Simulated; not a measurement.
# Formation energy and levels of the complex V_C-Se_C in CaC2 (C2/m)

Aim: at which Fermi levels does V_C-Se_C in CaC2 (C2/m) change its charge? The model is a cell of 54 host atoms with 1 site emptied and Se put on another atom's site.

Program: an electronic-structure code. Level of theory: place-levels on LDA runs: charge-transition levels and formation energies with image-charge correction and potential alignment at the atomic sites. Results are calculated unless marked as measured.

## 1. The starting structure

The cell holds 53 atoms: 18 Ca, 34 C and 1 Se. Its edges and angles: a = 11.835 Å, b = 11.835 Å, c = 7.271 Å, α = 104.8°, β = 104.8°, γ = 56.2°. It derives from CaC2 (space group C2/m). Nearest the centre at fractional (0.333, 0.667, 0.500): Se32 at 0.62 Å, Ca31 at 2.60 Å, Ca7 at 2.60 Å, Ca13 at 3.00 Å, Ca12 at 3.00 Å, Ca24 at 3.00 Å, Ca25 at 3.00 Å, C14 at 3.61 Å.

Known beforehand: the electronic dielectric constant, principal values (3.83, 4.34, 4.51), and the static one, principal values (8.25, 8.77, 9.77), computed on the host (DFPT, LDA).

The cell's shortest repeat is 7.3 Å.

## 2. The runs of each charge state

Levels follow from differences of total energies between charge states, each relaxed by itself.

Random displacements of about 0.08 Å break the site symmetry at the start, so that the relaxation can reach a distorted minimum if there is one. Forces are taken at the zone centre alone. The cell holds 1 electron more than the neutral one, with a uniform background that keeps it neutral on the whole. The electron count is odd, so at least one spin is unpaired; this run locks the moment at 1 μB.

One of the inputs; charge, spin and start change from state to state.

File qm1_M1.relax/input.yaml:

```yaml
crystal:
  lattice:
    - [10.43868121, -5.57767521, -0.00361514]
    - [10.43868121, 5.57767521, -0.00361514]
    - [-2.10656509, 0.0, 6.95953574]
  atoms:
    - { symbol: Ca, position: [0.26719191, 0.26719191, 0.75337493] }
    - { symbol: Ca, position: [0.06614142, 0.06614142, 0.24662507] }
    - { symbol: C, position: [0.02694045, 0.02694045, 0.56588881] }
[... 3 atom lines left out ...]
    - { symbol: Ca, position: [0.26719191, 0.60052524, 0.75337493] }
[... 2 atom lines left out ...]
    - { symbol: C, position: [0.15021787, 0.4835512, 0.05942569] }
[... 1 atom line left out ...]
    - { symbol: Ca, position: [0.26719191, 0.93385858, 0.75337493] }
    - { symbol: Ca, position: [0.06614142, 0.73280809, 0.24662507] }
    - { symbol: C, position: [0.02694045, 0.69360712, 0.56588881] }
    - { symbol: C, position: [0.30639288, 0.97305955, 0.43411119] }
    - { symbol: C, position: [0.15021787, 0.81688454, 0.05942569] }
    - { symbol: C, position: [0.18311546, 0.84978213, 0.94057431] }
[... 3 atom lines left out ...]
    - { symbol: C, position: [0.63972622, 0.30639288, 0.43411119] }
[... 2 atom lines left out ...]
    - { symbol: Ca, position: [0.60052524, 0.60052524, 0.75337493] }
    - { symbol: Ca, position: [0.39947476, 0.39947476, 0.24662507] }
    - { symbol: C, position: [0.36027378, 0.36027378, 0.56588881] }
    - { symbol: C, position: [0.63972622, 0.63972622, 0.43411119] }
    - { symbol: C, position: [0.4835512, 0.4835512, 0.05942569] }
    - { symbol: C, position: [0.5164488, 0.5164488, 0.94057431] }
[... 1 atom line left out ...]
    - { symbol: Ca, position: [0.39947476, 0.73280809, 0.24662507] }
    - { symbol: Se, position: [0.36027378, 0.69360712, 0.56588881] }
[... 11 atom lines left out ...]
    - { symbol: C, position: [0.69360712, 0.36027378, 0.56588881] }
[... 6 atom lines left out ...]
    - { symbol: C, position: [0.97305955, 0.97305955, 0.43411119] }
[... 1 atom line left out ...]
    - { symbol: C, position: [0.84978213, 0.84978213, 0.94057431] }
  host:
    repeats: [3, 3, 1]
    atoms:
      - { symbol: Ca, position: [0.80157573, 0.80157573, 0.75337493] }
      - { symbol: Ca, position: [0.19842427, 0.19842427, 0.24662507] }
      - { symbol: C, position: [0.08082135, 0.08082135, 0.56588881] }
      - { symbol: C, position: [0.91917865, 0.91917865, 0.43411119] }
      - { symbol: C, position: [0.45065361, 0.45065361, 0.05942569] }
      - { symbol: C, position: [0.54934639, 0.54934639, 0.94057431] }
total_charge: -1
basis:
  ecutwfc: 420
  xc_grid: 2
hamiltonian:
  xc: lda
kpoints:
  mp_grid: { grid: [1, 1, 1] }
magnetization:
  spin_polarized: true
  initial_magnetization: 1
  spin_locking: { lock_magnetization: hard }
scf:
  occupations: { method: fixed }
  max_iter: 100
output:
  forces: true
  charged_corrections:
    epsilon: [[4.48, 0.0, -0.06], [0.0, 3.83, 0.0], [-0.06, 0.0, 4.37]]
    static_epsilon: [[8.66, 0.0, 0.68], [0.0, 8.77, 0.0], [0.68, 0.0, 9.36]]
    defect_position: [0.333333, 0.666667, 0.5]
relax:
  f_tol: 0.02
  max_steps: 80
  random_displacement: { amplitude: 0.08, seed: 2576 }
checkpoint:
  write: "../qm1_M1.relax.run"
  compress: false
  write_wavefunctions: true
  write_every: 100000
```

Started as:

```bash
dft run input.yaml --threads 4 --pin off --max-ram 6594MiB --backend cpu --events-out ev --progress --plain --runs-dir out
```

The relaxed structure is kept and the sampling changed to a 2×2×2 shifted mesh.

The run of this state that the levels use, under LDA:

File qm1_M1.point/input.yaml:

```yaml
crystal:
  checkpoint: "../qm1_M1.relax.run"
  host: checkpoint
total_charge: -1
basis:
  ecutwfc: 420
  xc_grid: 2
hamiltonian:
  xc: lda
kpoints:
  mp_grid: { grid: [2, 2, 2], shift: [0.5, 0.5, 0.5] }
magnetization:
  spin_polarized: true
  initial_magnetization: 1
  spin_locking: { lock_magnetization: hard }
scf:
  occupations: { method: fermi_dirac, width: 0.01 }
  max_iter: 100
output:
  forces: true
  eigenvalues: true
  charged_corrections:
    epsilon: [[4.48, 0.0, -0.06], [0.0, 3.83, 0.0], [-0.06, 0.0, 4.37]]
    static_epsilon: [[8.66, 0.0, 0.68], [0.0, 8.77, 0.0], [0.68, 0.0, 9.36]]
    defect_position: [0.333333, 0.666667, 0.5]
  eigenstates: { localisation: true }
  populations: true
  efg: {}
checkpoint:
  write: "../qm1_M1.point.run"
  compress: false
  write_wavefunctions: false
  write_every: 100000
```

Relaxations under LDA at the zone centre alone; times on 4 threads of Intel Xeon 6975P-C (Granite Rapids), shared host:

```csv
charge,moment (μB),occupations,outcome,steps,largest displacement against the far atoms (Å),time
−1,1,fixed,converged,6,0.63,25 s
0,0,fixed,converged,5,0.62,8.9 s
0,2,fixed,converged,12,0.62,42 s
+1,1,fixed,converged,6,0.62,24 s
```

Single points under LDA at a 2×2×2 shifted mesh; times on 4 threads of Intel Xeon 6975P-C (Granite Rapids), shared host:

```csv
charge,moment (μB),occupations,outcome,time
−1,1,fermi-dirac,converged,62 s
0,0,fermi-dirac,converged,24 s
0,2,fermi-dirac,converged,93 s
+1,1,fermi-dirac,converged,72 s
```

Distances (Å) from the ideal centre to the nearest atoms after relaxation with LDA:

```csv
charge,moment (μB),1.,2.,3.,4.,5.,6.
−1,1,Se 0.02,Ca 2.77,Ca 2.78,Ca 2.96,Ca 2.96,Ca 3.00
0,0,Se 0.01,Ca 2.76,Ca 2.76,Ca 2.97,Ca 2.97,Ca 2.97
0,2,Se 0.01,Ca 2.80,Ca 2.80,Ca 3.04,Ca 3.05,Ca 3.08
+1,1,Se 0.03,Ca 2.79,Ca 2.79,Ca 3.04,Ca 3.06,Ca 3.07
```

## 3. Placing the levels, LDA

A charged cell interacts with its images and the background, and its potential has another zero than the host's. place-levels removes the first by a point-charge model, screened by the static dielectric constant since the ions have relaxed around the charge, and the second by comparing potentials at atoms far from the defect.

The host is a run of the defect-free crystal in the same cutoffs, grids and k-points, so that basis and sampling errors cancel in part in the differences. Chemical potentials are energies per atom of C (diamond) and Se (trigonal (grey) selenium), run with the same functional and cutoff. Carbon is taken as diamond, which semilocal functionals can put about 0.1 eV an atom over graphite.

File levels.point.yaml:

```yaml
host:
  run: host.point.run
states: [qm1_M1.point.run, q0.point.run, q0_M2.point.run, qp1_M1.point.run]
geometry_from:
  qm1_M1.point.run: qm1_M1.relax.run
  q0.point.run: q0.relax.run
  q0_M2.point.run: q0_M2.relax.run
  qp1_M1.point.run: qp1_M1.relax.run
  host.point.run: host.relax.run
chemical_potentials:
  C:
    energy: -242.992617
    dataset: <sha256 of the dataset>
  Se:
    energy: -5383.259078
    dataset: <sha256 of the dataset>
```

Started as:

```bash
dft place-levels levels.point.yaml -- --threads 4 --pin off --max-ram 6594MiB
```

Numbers of over 12 decimals in the logs are rounded to 6 here.

The program printed:

```text
[... repeated set-up lines and file paths are left out, and long positions are rounded to six places ...]
(+1/0) 0.000 eV above the valence edge (-0.034 eV without the band-filling correction), 1.929 eV under the conduction edge
(0/-1) 1.977 eV above the valence edge (+2.624 eV without the band-filling correction), in the conduction band
formation energy of charge +1: -4.194 eV with the Fermi level at the valence edge
formation energy of charge 0: -4.194 eV with the Fermi level at the valence edge
formation energy of charge -1: -2.217 eV with the Fermi level at the valence edge
  edges by lda of host.levels_from (<dir>), its mesh sampled to repeats of 22.31 Å (the valence edge +0.024 eV and the conduction edge -0.499 eV from those of the host's own run), gap 1.929 eV; the host is sampled to repeats of 22.31 Å
  the defect's cells are sampled to repeats of 22.31 Å, like sampling
  charge +1: -45556.4354 eV with its correction of +0.320 eV, at epsilon [[8.66, 0, 0.68], [0, 8.77, 0], [0.68, 0, 9.36]], aligned at sites: +0.0831 eV, mean over 42 atomic sites at or beyond 3.64 Å from the defect at [0.3333, 0.6667, 0.5000], with +0.000000 [...]
  states[3] (qp1_M1.point.run): levels filled in part (TS 0.002 eV): its energy is of no whole electron's
  charge 0: +0.000 eV for its dipole among its images, +0.000 omitted
  charge -1: -45544.4774 eV with its correction of -0.001 eV, at epsilon [[8.66, 0, 0.68], [0, 8.77, 0], [0.68, 0, 9.36]], aligned at sites: +0.2374 eV, mean over 42 atomic sites at or beyond 3.64 Å from the defect at [0.3333, 0.6667, 0.5000], with +0.014101 [...]
  states[0] (qm1_M1.point.run): levels filled in part (TS 0.002 eV): its energy is of no whole electron's
  charge 0: states[2] (q0_M2.point.run) stands 2.333 eV higher, with a moment of 2.00 μB against 0.00
  states[2] (q0_M2.point.run): levels filled in part (TS 0.006 eV): its energy is of no whole electron's
  of states[3] (qp1_M1.point.run): how wide its charge is, is not read beside other atoms or cores, and a band state would take no correction. [...]
  of states[1] (q0.point.run): its displacements don't fall off away from the defect: farther atoms stand 0.027 Å off the host's places. [...]
  of states[0] (qm1_M1.point.run): how wide its charge is, is not read beside other atoms or cores, and a band state would take no correction. [...]
  of states[2] (q0_M2.point.run): its displacements don't fall off away from the defect: farther atoms stand 0.041 Å off the host's places. [...]
Finding the band edges on the unit cell
scf.lower_state_search is light: the run mostly follows only what its SCF or, in some runs, a test of equal spin channels shows. [...]
Engine: dft, x86_64-unknown-linux-gnu
Pseudopotentials: kind: paw
Pseudopotential: Ca, paw, valence charge 10, recommended cutoff 420 eV (normal), Ca.paw, content sha256 <sha256 of the dataset>
Pseudopotential: C, paw, valence charge 4, recommended cutoff 420 eV (normal), C.paw, content sha256 <sha256 of the dataset>
Functional definition: SPW92
  name "SPW92"
  cite "Dirac, Proc. Camb. Phil. Soc. 26, 376 (1930) doi:10.1017/S0305004100016108"
  cite "Slater, Phys. Rev. 81, 385 (1951) doi:10.1103/PhysRev.81.385"
  cite "Perdew & Wang, Phys. Rev. B 45, 13244 (1992) doi:10.1103/PhysRevB.45.13244"
  exchange = slater_x
  correlation = pw_c
Crystal: 6 atoms, lattice volume = 90.037 Å³
Basis set: ecut = 420 eV, 1771 PW (Γ), exchange–correlation on 54×54×100 points (8 copies of the dense FFT grid, shifted against one another)
Bands: 24, of which v1, the nominal top of the filled ones, is band 18 counted from 1 (17 counted from 0)
Symmetry: 4 space group operations
Space group: C2/m (ITA 12), of the structure as read, at distance tolerance 4.5e-5 Å
k-points: 21 of 72
Non-local potential: Ca, projectors of the file, l = 0: 3, l = 1: 2, l = 2: 2
Non-local potential: C, projectors of the file, l = 0: 2, l = 1: 2, l = 2: 1
PAW form: soft (Blöchl's): semilocal exchange-correlation on the pseudo side does not see the compensation charge
PAW frozen core: Ca, regenerated for the run's functional, and the local potential with it (the file was generated under x = pbe(κ = 0.804, μ = 0.219515), c = pbe(β = 0.066725))
PAW frozen core: C, regenerated for the run's functional, and the local potential with it (the file was generated under x = pbe(κ = 0.804, μ = 0.219515), c = pbe(β = 0.066725))
PAW one-centre angular grid: Ca, 110 points (default); XC on 64 Gauss nodes
PAW one-centre angular grid: C, 110 points (default); XC on 64 Gauss nodes
Initial density: superposition of atomic densities (neutral atoms: chi_scale 0, normalization atom), corrected by the library's trained network
Initial wavefunctions: pseudopotential atomic-orbital guess
Functional: x = slater, c = lda
SCF iter   1: F=—  HF=-4516.718670 eV  |F-HF|=—  |Δ(HF+E_count)|=         —  Δρ=7.23e-3  dr2=4.68e-2  ethr=1.77e-3  ⟨swp⟩=9.3  Hψ=2994  notcnv=0
all-band conjugate gradients solve this SCF's bands
preconditioner: auto → Resta (q_TF=auto, 2.342 Å⁻¹)  ε∞=3.3  [insulator: Δε(μ)=2.382 eV  Ē_g=14.690 eV  σ=0.010 eV  W_gap=1.00  n_scr=24 (ndim 8)  ℏωp=22.1 eV  f_vac=0.000  D(μ)=0.00/eV (n_scr^D=0)  ε∞_Penn≈3.3]
SCF iter   2: F=—  HF=-4516.704777 eV  |F-HF|=—  |Δ(HF+E_count)|=   1.39e-2  Δρ=3.57e-3  dr2=9.07e-3  ethr=1.30e-4  ⟨swp⟩=2.0  Hψ=904  notcnv=0  defer=35
SCF iter   3: F=—  HF=-4516.702008 eV  |F-HF|=—  |Δ(HF+E_count)|=   2.77e-3  Δρ=6.54e-4  dr2=2.70e-4  ethr=2.52e-5  ⟨swp⟩=2.0  Hψ=728  notcnv=0  defer=35
SCF iter   4: F=—  HF=-4516.701989 eV  |F-HF|=—  |Δ(HF+E_count)|=   1.86e-5  Δρ=9.94e-5  dr2=1.12e-5  ethr=7.51e-7  ⟨swp⟩=2.5  Hψ=812  notcnv=0  defer=35
SCF iter   5: F=—  HF=-4516.701990 eV  |F-HF|=—  |Δ(HF+E_count)|=   8.90e-7  Δρ=3.89e-5  dr2=1.88e-6  ethr=3.11e-8  ⟨swp⟩=2.0  Hψ=658  notcnv=0  defer=35
SCF iter   6: F=-4516.701990 eV  HF=-4516.701990 eV  |F-HF|=5.18e-9  |Δ(HF+E_count)|=   2.31e-7  Δρ=9.37e-6  dr2=9.51e-8  ethr=2.78e-10  ⟨swp⟩=7.2  Hψ=2012  notcnv=0
SCF 1 converged in 6 iterations: F = -4516.701990 eV  dr2 = 9.51e-8
  greatest PAW one-centre occupation: 0.996 electrons in one spin orbital (limit 2), on the Ca atom at site 1 (counted from 0), in its partial waves of l = 0
NSCF: frozen V_eff on 68 k-points
NSCF: frozen V_eff on 68 k-points
[...]
SCF converged after 6 iterations
Free energy (F): -4516.701990 eV
Harris-Foulkes:  -4516.701990 eV  (|F-HF|=5.18e-9)
Internal energy: -4516.701990 eV  (E = F + TS)
E sigma→0 (E₀):  -4516.701990 eV
Fermi energy:    5.882842 eV
--- Per-component energies (eV) ---
  E_band       = -286.025271
  E_kinetic    = 904.871598
  E_local      = -1874.712632  (includes V_loc(G=0)·N_el)
  E_nonlocal   = 250.902998
  E_hartree    = 583.469046
  E_xc         = -458.879889
  E_vxc        = -574.059863  (∫ρ·V_xc dr)
  E_paw        = -1998.066493  (= ΣΔE_a)
  E_vpaw       = -159.967212  (= ΣTr[D̂ρ^β])
  E_aug_tail   = 0.000023  (compensation charges beyond the density's cutoff)
  E_ewald      = -1925.104303
  E_core_change = 0.817662  (= ΣΔE_core)
  E_smearing   = -0.000000  (= −TS)
  E_closure    = -0.000000  (closes the sum)
  Σ components = -4516.701990   (vs F -4516.701990, Δ=0.00e0)
  [band-id]    e_kinetic+e_local+e_nonlocal+2·e_hartree+e_vxc+e_vpaw+e_augmentation_tail = -286.026996   (vs E_band -286.025271, Δ=-1.72e-3)
--- Band table (eV; the first three rows and the last of 21) ---
  k-point 0: bands = ["-33.0303", "-33.0241", "-14.4679", "-14.3661", [... 16 left out ...] "9.1861", "9.6667", "10.1778", "10.8866"]
  k-point 1: bands = ["-33.0317", "-33.0227", "-14.4947", "-14.3313", [... 16 left out ...] "9.1742", "9.7435", "10.0042", "11.0676"]
  [... further k-points left out ...]
  band table: 24 of 24 bands, residual norms ≤ 1.0e-3 eV; checked for missing levels (by up to 4 random probe vectors, on a GPU possibly others besides, in at most 1 round, or by a solve in the whole basis): settled at every k-point
Analysis tables were printed to stdout; those that stand in <dir> are files there too
```

Wall time 4.2 s (4 threads of Intel Xeon 6975P-C (Granite Rapids), shared host).

Under LDA the gap is 1.93 eV, (+1/0) 0.00 (with band filling), (0/−1) 1.98 (outside the gap) (with band filling) eV.

Levels between the charges placed, in eV above the valence top:

```csv
,gap (eV),(+1/0),(0/−1)
LDA,1.93,0.00,1.98
```

Corrections by state:

```csv
charge,moment (μB),image terms and alignment (eV),band filling (eV),ε used,"over the lowest of its charge, as the program ranks them, band filling apart (eV)"
+1,1.0,0.320,-0.034,"principal values (8.25, 8.77, 9.77)",0.000
0,0.0,0.000,-,-,0.000
−1,1.0,-0.001,-0.647,"principal values (8.25, 8.77, 9.77)",0.000
0,2.0,0.000,-,-,2.333
```

From the program's caveats on the states, each cut to its opening words:

- charge +1 (1 μB), −1 (1 μB): how wide its charge is, is not read beside other atoms or cores, and a band state would take no correction
- charge +1 (1 μB): a band-filling correction moves a carrier to the host's band edge, which changes its energy by -0.034 eV
- charge +1 (1 μB), 0 (2 μB): it set out from the moments of a save, which an earlier run chose
- charge 0: its displacements don't fall off away from the defect: farther atoms stand 0.027 Å off the host's places
- charge −1 (1 μB): a band-filling correction moves a carrier to the host's band edge, which changes its energy by -0.647 eV
- charge −1 (1 μB): its alignment with the host at atomic sites is doubtful: the mean over the far sites moves by -0.0639 eV from their farther parts to their nearer, more than [...]
- charge −1 (1 μB): the host's ions (past the first shell or, of a walk that freed a part, those that it held) aren't shown at rest: they stand up to 0.145 Å off their sites, 2.40 [...]
- charge −1 (1 μB): its sublattices stand up to 0.0219 Å off the host's, which by the two runs' forces adds about +0.02 eV to its energy against the host's, and moves the band [...]
- charge −1 (1 μB): its displacements don't fall off away from the defect: farther atoms stand 0.06 Å off the host's places
- charge −1 (1 μB): its moments are held at its close (magnetization.spin_locking), by a field of 0.030 eV a Bohr magneton, and its energy and levels are of the state that this [...]
- charge 0 (2 μB): its displacements don't fall off away from the defect: farther atoms stand 0.041 Å off the host's places
- charge 0 (2 μB): its moments are held at its close (magnetization.spin_locking), by a field of 1.198 eV a Bohr magneton, and its energy and levels are of the state that this [...]

Formation energies (eV), elemental references (Δμ(C) = 0.00 eV, Δμ(Se) = 0.00 eV):

```csv
charge,Fermi level at the valence top,at the conduction bottom
+1,-4.19,-2.26
0,-4.19,-4.19
−1,-2.22,-4.15
```

(Continued in part 2 of 2.)

[Logs are printed without paths, hosts, clocks, repeated set-up lines and the standing remarks that a program may print on its own settings, such as how far it seeks lower states.]

[Hosts, paths, dates, database ids (printed as entryN), source tags and the programs' standing remarks are cut or masked in the printed files.]

[Where a table of states has a column of steps, it counts the stored structures, which are thinned; the runs took as many ionic steps or more.]

[A defect's name tells the site on which it was built; relaxed atoms can leave that site.]

[For some hosts the program warned that the k-mesh of the response run may be too coarse for force constants and the static dielectric constant; such warnings are not shown here.]
